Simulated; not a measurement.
# Te2Mo (layers cut from the bulk crystal): band gap by G0W0 on PBEsol, part 2 of 2

How far does one-shot GW move the PBEsol gap of Te2Mo (layers cut from the bulk crystal)?

PBEsol, then G0W0 on it, plane waves, PAW. Known limits of the many-body steps: finite bands, screening cutoff and k mesh; no spin-orbit coupling in G0W0.

So far. Step 2 (Relaxation): The program's warnings for this run: band table not solved further. Step 3 (Bands along the symmetry lines): Over mesh and path the gap is 1.271 eV, from k = (0.333, 0.333, 0.000) to k = (0.167, 0.167, 0.000). The least direct gap found is 1.320 eV, at k = (0.333, 0.333, 0.000).

In doubt: masses and optical values from hybrid runs of this build are listed as unsure (in some of the runs), which bears on the screening that GW takes from such a start.

## (4) One-shot GW

G0W0 replaces the xc potential by a self-energy built once from the orbitals of the start. Levels are corrected in the window of bands that the input names, at points of the mesh.

This step: G0W0 on PBEsol, plane waves, PAW.

input.yaml

```yaml
crystal:
  lattice:
    - [3.4442427173, 0.0, 0.0]
    - [-1.7221213586, 2.98280169, 0.0]
    - [0.0, 0.0, 30.5]
  atoms:
    - { symbol: Te, position: [0.3333333333, 0.6666666667, 0.4404695171] }
    - { symbol: Mo, position: [0.6666666667, 0.3333333333, 0.5] }
    - { symbol: Te, position: [0.3333333333, 0.6666666667, 0.5595304829] }
  periodic: [true, true, false]
kpoints:
  mp_grid: { grid: [9, 9, 1] }
hamiltonian:
  xc: pbesol
scf:
  occupations: { method: fixed }
  convergence: { dr2_threshold: 1.0e-10 }
gw:
  n_empty_bands: 711
  ecut_chi: 100.0
  qp_bands: [v2, c2]
  qp_kpoints: band_edges
  screening: { model: contour_deformation }
```

Started as:

```bash
$ dft run input.yaml --threads 32 --pin off --max-ram 129024MiB --backend cuda --events-out ev --progress --plain --runs-dir out --devices 1 --max-vram 157GiB  # rebuilt from the run's record
```

Numbers of over 12 decimals in the logs are rounded to 6 here.

The log of the run:

```text
GPUs: using 1 of 1 available (devices: 1).
[...]
GPU FFT provider: cuFFT
GPU libraries: cuBLAS 13.8.1, cuFFT 12.4.0, cuSOLVER 12.3.2
[...]
Crystal: 3 atoms, lattice volume = 313.342 Å³
Basis set: ecut = 420 eV, 6089 PW (Γ)
Bands: 28, of which v1, the nominal top of the filled ones, is band 23 counted from 1 (22 counted from 0)
Symmetry: 12 space group operations
[...]
k-points: 12 of 81 (time reversal used)
[...]
GPU buffer pool allocated for 124416 grid points (all kernels)
[...]
SCF iter   1: F=—  HF=-18701.259101 eV  |F-HF|=—  |Δ(HF+E_count)|=         —  Δρ=2.89e-3  dr2=1.58e-2  ethr=1.77e-3  ⟨swp⟩=7.5  Hψ=1664  notcnv=0  defer=36
[...]
SCF iter  10: F=-18701.262551 eV  HF=-18701.262551 eV  |F-HF|=1.82e-11  |Δ(HF+E_count)|=  4.00e-11  Δρ=5.03e-8  dr2=9.48e-12  ethr=1.00e-12  ⟨swp⟩=20.2  Hψ=2275  notcnv=0
SCF 1 converged in 10 iterations: F = -18701.262551 eV  dr2 = 9.48e-12
[...]
the band table was solved once the SCF had ended and its energy, with any forces and stress, was formed, with the checks that follow a solve (2113 applications of the Hamiltonian). They found nothing against the state; the energy, forces and stress were not computed again (output.eigenvalues in the input reference)
[...]
NSCF: frozen V_eff on 12 k-points
G₀W₀ screening: q 1/12
[... further progress lines ...]
[...]
SCF converged after 10 iterations
Free energy (F): -18701.262551 eV
[...]
Internal energy: -18701.262551 eV  (E = F + TS)
E sigma→0 (E₀):  -18701.262551 eV
Fermi energy:    -4.885384 eV
[...]
--- Band table (eV; the first three rows and the last of 12) ---
[... rows of the band table ...]
  ° read free of the cell's end (the report's vacuum.weakly_bound_levels)
--- G₀W₀: contour deformation, 7 samples at zero and on the imaginary axis and 2 off it, 81 q-points, 711 empty bands' worth ---
  eigenvalues of the whole cell's RPA ε∞ on this k-mesh (on a slab, of 1 + 4πα/V) = 1.1996, 5.0972, 5.0972; static W/v taken at q = 0 is 0.403611
  bands read: the sum over 734 bands ends inside a degenerate multiplet in 1 slot, whose members it reads at an even weight; the widest, k=0: bands 734 to 735 (counted from 1) at 1/2 each
  gw.qp_kpoints: band_edges: 10 of 12 stored k-points solved, in 1 pass; an edge of the gap read off the rows below is read off those points alone
    valence top: of the k-points left out ik 5 came nearest to being solved in a further pass, in band 23 (counted from 1, as in the quasiparticle table): it holds the edge there only if its correction is more favourable than any solved in that band by at least 0.645 eV; those differ by 0.291 eV
    conduction bottom: of the k-points left out ik 5 came nearest to being solved in a further pass, in band 24 (counted from 1, as in the quasiparticle table): it holds the edge there only if its correction is more favourable than any solved in that band by at least 0.473 eV; those differ by 0.240 eV
    ik  band        ε_KS         Σx   Σc(E_QP)       V_xc       Z   E_QP_lin       E_QP  E_QP is
     1    22     -5.6050   -17.9366     0.9056   -16.8290  0.7206    -5.8082    -5.8070  root
     1    23     -5.5808   -17.9902     0.7423   -17.1698  0.6965    -5.6590    -5.6588  root
     1    24     -2.1558   -12.2807    -4.0207   -16.6611  0.6873    -1.7892    -1.7961  root
     1    25     -2.1469   -12.8814    -3.8986   -17.2353  0.7152    -1.6822    -1.6916  root
     2    22     -5.8794   -19.0609     1.1874   -17.8042  0.6884    -5.9489    -5.9487  root
     2    23     -5.7270   -18.3478     0.8315   -17.4634  0.6925    -5.7799    -5.7798  root
     2    24     -3.2614   -12.6650    -3.7448   -16.8467  0.7104    -2.8170    -2.8246  root
     2    25     -2.5788   -13.4255    -3.9081   -17.8770  0.7188    -2.0230    -2.0354  root
     3    22     -5.9762   -17.8191     0.9969   -16.7388  0.6870    -6.0600    -6.0597  root
     3    23     -5.3588   -18.1766     0.8353   -17.1848  0.7109    -5.5162    -5.5154  root
     3    24     -3.4011   -13.4725    -3.9343   -17.9109  0.7001    -2.8866    -2.8969  root
     3    25     -2.9351   -14.3924    -3.8215   -18.6898  0.6967    -2.4485    -2.4591  root
     4    22     -5.7829   -16.8721     0.9434   -15.7271  0.7050    -5.9862    -5.9845  root
     4    23     -5.0133   -16.9749     0.7225   -15.9690  0.7300    -5.2992    -5.2967  root
     4    24     -3.2083   -15.8703    -4.0217   -20.4915  0.6853    -2.5929    -2.6088  root
     4    25     -3.0843   -14.1638    -4.3270   -19.0335  0.6850    -2.5266    -2.5416  root
     6    22     -5.8775   -16.6761     1.2747   -14.9955  0.7254    -6.2897    -6.2833  root
     6    23     -5.4207   -18.8417     0.8167   -17.9668  0.6972    -5.4790    -5.4789  root
     6    24     -3.5749   -12.9352    -3.5719   -16.9603  0.7121    -3.1145    -3.1218  root
     6    25     -2.8666   -14.0550    -4.0683   -18.6062  0.6922    -2.3714    -2.3837  root
     7    22     -6.4090   -17.3564     1.5626   -15.4328  0.7066    -6.7762    -6.7698  root
     7    23     -5.1738   -17.7775     0.6386   -17.0036  0.7093    -5.3097    -5.3092  root
     7    24     -3.4173   -13.7808    -3.7787   -18.0610  0.7014    -2.9061    -2.9159  root
     7    25     -2.9788   -15.4520    -4.3943   -20.4316  0.6777    -2.3747    -2.3935  root
     8    22     -6.3864   -16.4456     1.3386   -14.7824  0.7035    -6.7190    -6.7110  root
     8    23     -5.0505   -17.1790     0.5267   -16.4893  0.7139    -5.2142    -5.2135  root
     8    24     -3.2390   -15.5060    -4.1186   -20.2100  0.6842    -2.6383    -2.6537  root
     8    25     -2.8365   -14.9765    -4.4424   -19.9738  0.6753    -2.2617    -2.2817  root
     9    22     -6.1567   -17.0303     1.4666   -15.1589  0.7171    -6.5685    -6.5613  root
     9    23     -5.2500   -18.3669     0.6004   -17.7176  0.6979    -5.2989    -5.2988  root
     9    24     -3.5601   -13.2223    -3.5676   -17.2493  0.7090    -3.0932    -3.1007  root
     9    25     -2.9207   -15.5870    -4.5041   -20.6838  0.6743    -2.3071    -2.3280  root
    10    22     -6.5953   -17.8586     1.7022   -15.8160  0.6976    -6.9416    -6.9356  root
    10    23     -5.0673   -17.8928     0.3496   -17.5086  0.6997    -5.1019    -5.1018  root
    10    24     -3.3667   -15.0035    -4.0005   -19.5562  0.6898    -2.8018    -2.8146  root
    10    25     -2.8251   -12.9428    -3.8907   -17.3626  0.7152    -2.2849    -2.2960  root
    11    22     -6.7348   -18.4375     1.7985   -16.3388  0.6889    -7.0398    -7.0350  root
    11    23     -4.8854   -18.0851     0.1606   -17.9319  0.6982    -4.8780    -4.8780  root
    11    24     -3.5638   -15.3242    -3.9224   -19.8189  0.6920    -2.9792    -2.9915  root
    11    25     -3.1098   -12.9047    -3.7952   -17.2361  0.7180    -2.5630    -2.5736  root
```

Wall time 32 s (1 × NVIDIA GB200 with 32 threads of Arm Neoverse V2, shared host); peak memory 3.5 GiB; 1.9 min of CPU time.

Numbers from this step:

| Item | Value |
| --- | --- |
| bands summed | 734 |
| plane waves in the screening matrix | 703 |
| q-points in the mesh | 81 |
| G0W0 gap over the corrected points | 1.756 eV |
| k of the valence top | 0.3333, 0.3333, 0 |
| k of the conduction bottom | 0.1111, 0.2222, 0 |
| starting gap on the mesh | 1.310 eV |
| Z at the valence top | 0.6982 |
| Z at the conduction bottom | 0.7121 |
| least direct G0W0 gap over the corrected points | 1.886 eV |

Over 10 of 12 irreducible mesh points the G0W0 gap is 1.756 eV, from k = (0.333, 0.333, 0.000) to k = (0.111, 0.222, 0.000). The PBEsol gap of this run on the mesh is 1.310 eV. The two states that bound the G0W0 gap lie that far apart at the start, so the correction of the gap is 1.756 − 1.310 = +0.446 eV. The start of this run differs from the step before in mesh (6×6×1 and 9×9×1).

Labels follow the order of the start: v1 is the top filled band, c1 the lowest empty one; levels that stay degenerate share a row, the window can cut a multiplet, doubted levels are not marked in this list, bands outside the window were not corrected, and the list may be a part of the corrected levels. The levels before and after the correction (eV, zero at the valence-band top of each column):

```csv
,conduction bottom,valence top
Kohn-Sham,1.31,0.00
G0W0,1.76,0.00
```

```csv
,level,occupation,energy (eV)
Kohn-Sham,(0.111 0.222 0) v2,2,-0.992
Kohn-Sham,(0.111 0.222 0) v1,2,-0.535
Kohn-Sham,(0.111 0.222 0) c1,0,1.310
Kohn-Sham,(0.111 0.222 0) c2,0,2.019
Kohn-Sham,(0.333 0.333 0) v2,2,-1.849
Kohn-Sham,(0.333 0.333 0) v1,2,0.000
Kohn-Sham,(0.333 0.333 0) c1,0,1.322
Kohn-Sham,(0.333 0.333 0) c2,0,1.776
G0W0,(0.111 0.222 0) v2,2,-1.405
G0W0,(0.111 0.222 0) v1,2,-0.601
G0W0,(0.111 0.222 0) c1,0,1.756
G0W0,(0.111 0.222 0) c2,0,2.494
G0W0,(0.333 0.333 0) v2,2,-2.157
G0W0,(0.333 0.333 0) v1,2,0.000
G0W0,(0.333 0.333 0) c1,0,1.886
G0W0,(0.333 0.333 0) c2,0,2.304
```

The parts of the quasiparticle energy for the two states that bound the G0W0 gap, in eV on the run's own scale (QP = start + Σx + Σc − Vxc, with Σc at the quasiparticle energy):

```csv
edge,k,band,start,Σx,Σc,Vxc,Z,QP
valence top,"(0.333, 0.333, 0.000)",23,−4.885,−18.085,0.161,−17.932,0.698,−4.878
conduction bottom,"(0.111, 0.222, 0.000)",24,−3.575,−12.935,−3.572,−16.960,0.712,−3.122
```

## (5) Spin-orbit coupling

This run has two-component orbitals with spin-orbit coupling.

This step: DFT, PBEsol with spin-orbit coupling, plane waves, PAW.

input.yaml, the sections that differ from step 4:

```yaml
kpoints:
  mp_grid: { grid: [6, 6, 1] }
  band_path:
    path:
      - [0.0, 0.0, 0.0]
      - [0.5, 0.0, 0.0]
      - [0.3333333333, 0.3333333333, 0.0]
      - [0.1666666667, 0.1666666667, 0.0]
    npoints: 1
scf:
  occupations: { method: fermi_dirac, width: 0.02 }
  n_extra_bands: 10
magnetization:
  noncollinear: true
  spin_orbit: true
output:
  eigenvalues: true
  forces: true
  stress: true
# crystal, hamiltonian: as in step 4
# gw: removed
```

The log of the run:

```text
[...]
GPUs: using 1 of 1 available (devices: 1).
[...]
non-collinear run that drives no moment, with spin-orbit: no starting moment large enough to seed its density (crystal.atoms[].spin), no starting occupations that ask for one, no magnetisation constraint and no magnetic field, so the semilocal B_xc is pinned to zero
[...]
GPU FFT provider: cuFFT
GPU libraries: cuBLAS 13.8.1, cuFFT 12.4.0, cuSOLVER 12.3.2
[...]
Crystal: 3 atoms, lattice volume = 313.342 Å³
Basis set: ecut = 420 eV, 6089 PW (Γ), exchange–correlation on 48×48×432 points (8 copies of the dense FFT grid, shifted against one another)
Bands: 56, of which v1, the nominal top of the filled ones, is band 46 counted from 1 (45 counted from 0)
Symmetry: 12 space group operations + 12 with time reversal
[...]
k-points: 7 of 36 (time reversal used)
Projection manifold: j_resolved (fully-relativistic pseudo-atomic orbitals)
[...]
GPU buffer pool allocated for 124416 grid points (all kernels)
[...]
SCF iter   1: F=—  HF=-18708.450020 eV  |F-HF|=—  |Δ(HF+E_count)|=         —  Δρ=2.39e-2  dr2=2.42e0  dr2_m=0.00e0 (ungated)  ethr=3.10e-3  |M|=0.00e0 ∫|m|=0.00e0 μB  |m|>n=0.0e0 m-floor=0.0e0 τ_xc=0.0e0  β_m=0.30  ⟨swp⟩=19.7  Hψ=3054  notcnv=0
[...]
spin=Noncollinear: Resta preconditioning applied to the charge; magnetization (m_x, m_y, m_z) channels mix plain (no charge-response kernel on spin).
SCF iter   2: F=—  HF=-18707.911597 eV  |F-HF|=—  |Δ(HF+E_count)|=   5.38e-1  Δρ=1.09e-2  dr2=8.30e-1  dr2_m=0.00e0 (ungated)  ethr=3.10e-3  |M|=0.00e0 ∫|m|=0.00e0 μB  |m|>n=0.0e0 m-floor=0.0e0 τ_xc=0.0e0  β_m=0.38  ⟨swp⟩=3.1  Hψ=781  notcnv=0  defer=22
[...]
SCF iter   9: F=-18707.703877 eV  HF=-18707.703877 eV  |F-HF|=2.43e-9  |Δ(HF+E_count)|=   1.13e-7  Δρ=1.38e-6  dr2=9.57e-9  dr2_m=0.00e0 (ungated)  ethr=2.17e-10  |M|=0.00e0 ∫|m|=0.00e0 μB  |m|>n=0.0e0 m-floor=0.0e0 τ_xc=0.0e0  ⟨swp⟩=23.1  Hψ=2476  notcnv=0
SCF 1 converged in 9 iterations: F = -18707.703877 eV  dr2 = 9.57e-9
[...]
SCF converged after 9 iterations
Magnetization: |M| = 0.0000 μB,  M = (+0.0000, +0.0000, +0.0000) μB
Absolute magnetization: 0.0000 μB (∫|m|)
  site 0: m = (+0.0000, +0.0000, +0.0000) μB, |m| = 0.0000 μB  (R = 1.11 Å)
  site 1: m = (+0.0000, +0.0000, +0.0000) μB, |m| = 0.0000 μB  (R = 1.11 Å)
  site 2: m = (+0.0000, +0.0000, +0.0000) μB, |m| = 0.0000 μB  (R = 1.11 Å)
Free energy (F): -18707.703877 eV
[...]
Internal energy: -18707.703877 eV  (E = F + TS)
E sigma→0 (E₀):  -18707.703877 eV
Fermi energy:    -4.207907 eV
[...]
--- Forces (eV/Å), atoms counted from 1 ---
  atom   1  Te    -0.00000000    -0.00000000    -0.10167562
  atom   2  Mo     0.00000000     0.00000000     0.00000000
  atom   3  Te    -0.00000000    -0.00000000     0.10167562
  max |Σ_I F_I| component: 1.39e-17 eV/Å
--- 2D stress c σ (N/m, compression-positive) ---
        1.811862       0.000000       0.000000
        0.000000       1.811862       0.000000
        0.000000       0.000000       0.000000
  P = ½ c Tr σ = 1.8119 N/m
--- Band table (eV; the first three rows and the last of 7) ---
[... rows of the band table ...]
  ° read free of the cell's end (the report's vacuum.weakly_bound_levels)
```

Elapsed: 1.7 s, on 1 × NVIDIA GB200 with 32 threads; peak memory 1.3 GiB; 5.7 s of CPU time.

This step gave:

```
gap                             : 1.119 eV
valence top at                  : K
conduction bottom at            : k = (0.167, 0.167, 0.000)
least direct gap                : 1.183 eV
cell height                     : 30.50 Å
thickness between outer atoms   : 3.631 Å
ionisation potential (top face) : 4.756 eV
electron affinity (top face)    : 3.637 eV
```

Over mesh and listed points the gap is 1.119 eV, from k = (0.333, 0.333, 0.000) to k = (0.167, 0.167, 0.000). The least direct gap found is 1.183 eV, at k = (0.333, 0.333, 0.000). PBEsol+SOC against PBEsol: 1.119 − 1.271 = −0.152 eV, with the same mesh, set of files (read in its fully relativistic form for the spin-orbit run) and cutoff, and both edges at the same k points. The spin-orbit run sees mesh and listed points alone, so its gap is an upper bound: the coupling can move an edge off these points, the more so as this crystal has no centre of inversion, and the change over the zone, its sign included where it is small, is not known.

## (6) The runs together

Each gap is the least one over the points named; times are wall times on shared hosts, not benchmarks. A G0W0 time includes the run's own self-consistent start. Runs with listed points see these and the mesh alone, so an edge that moves elsewhere is missed. Rows marked * are further runs, not shown as steps, whose inputs differ from the G0W0 step on the same start in the columns given; solver thresholds can differ too.

```csv
level,mesh,"files, cutoff","bands summed, screening",points,gap (eV),valence top,conduction bottom,least direct gap (eV),time
PBEsol,6×6×1,"soft_2 PAW, 420 eV",-,mesh and path,1.271,"(0.333, 0.333, 0.000)","(0.167, 0.167, 0.000)",1.320,1.6 s
PBEsol+SOC,6×6×1,"soft_2 PAW, 420 eV",-,mesh and listed points,1.119,"(0.333, 0.333, 0.000)","(0.167, 0.167, 0.000)",1.183,1.7 s
G0W0@PBEsol*,9×9×1,"soft_2 PAW, 420 eV","313, 55 eV",10 of 12 irreducible mesh points,1.741,"(0.333, 0.333, 0.000)","(0.111, 0.222, 0.000)",1.888,8.1 s
G0W0@PBEsol,9×9×1,"soft_2 PAW, 420 eV","734, 100 eV",10 of 12 irreducible mesh points,1.756,"(0.333, 0.333, 0.000)","(0.111, 0.222, 0.000)",1.886,32 s
```

## (7) Summary of results

* PBEsol gap over mesh and path: 1.271 eV, from k = (0.333, 0.333, 0.000) to k = (0.167, 0.167, 0.000)
* G0W0@PBEsol gap over 10 of 12 irreducible mesh points: 1.756 eV, from k = (0.333, 0.333, 0.000) to k = (0.111, 0.222, 0.000)
* PBEsol+SOC gap over mesh and listed points: 1.119 eV
* GW settings: 9×9×1 mesh, 711 empty bands, screening to 100 eV
* known limits: finite bands, screening cutoff and k mesh; no spin-orbit coupling in G0W0

In words: Over 10 of 12 irreducible mesh points the G0W0 gap is 1.756 eV, from k = (0.333, 0.333, 0.000) to k = (0.111, 0.222, 0.000). The PBEsol gap of this run on the mesh is 1.310 eV. The two states that bound the G0W0 gap lie that far apart at the start, so the correction of the gap is 1.756 − 1.310 = +0.446 eV. The valence state moves by −4.878 − (−4.885) = +0.007 eV and the conduction state by −3.122 − (−3.575) = +0.453 eV, on the run's own scale; with 313 bands the edge states move by +0.260 and +0.690 eV, so the split between the edges depends on the bands and cutoff. Over mesh and path, PBEsol puts the conduction bottom at k = (0.167, 0.167, 0.000), where no G0W0 correction was computed. The G0W0 gap over the whole zone is therefore not known from this run; at its settings it can only be equal to or under the 1.756 eV found, and no correction is carried over from another point. For the start itself the gap is 1.271 eV over mesh and path and 1.310 eV on the mesh of the G0W0 run, in runs that differ in mesh (6×6×1 and 9×9×1). From 313 bands and 55 eV to 734 bands and 100 eV the gap moves by 1.756 − 1.741 = +0.015 eV; bands and screening cutoff rise together, so their parts are not told apart. Two runs can't test a law of convergence, so the limit is not known. G0W0 on other starts in this series, not shown as steps and not all at these settings: 1.999 eV on HSE06 (9×9×1, soft_2 PAW, 353 bands, 60 eV). PBEsol+SOC against PBEsol: 1.119 − 1.271 = −0.152 eV, with the same mesh, set of files (read in its fully relativistic form for the spin-orbit run) and cutoff, and both edges at the same k points. The spin-orbit run sees mesh and listed points alone, so its gap is an upper bound: the coupling can move an edge off these points, the more so as this crystal has no centre of inversion, and the change over the zone, its sign included where it is small, is not known. What spin-orbit coupling does to the G0W0 levels was not computed, so no sum with the G0W0 gap is formed. The G0W0 runs are scalar-relativistic. No pair of G0W0 runs that differ in the mesh alone is shown (9×9×1 is a supercell whose nearest images lie 31 Å apart), so the error from the mesh is not known here. G0W0 is shown with one set of atomic data (soft_2 PAW), so the error from the files is not known here.

[Paths, hosts, dates, memory and timing lines, banners, echoed tables and standing remarks are left out of the program output.]

[Logs are printed without paths, hosts, clocks, repeated set-up lines and the standing remarks that a program may print on its own settings, such as how far it seeks lower states.]

[Runs of the session that timed out or met a known fault of the program may be left out.]

[Cells called generated may have been cut or substituted from an entry of the Crystallography Open Database or the Materials Project.]

[Hosts, paths, dates, database ids (printed as entryN), source tags and the programs' standing remarks are cut or masked in the printed files.]
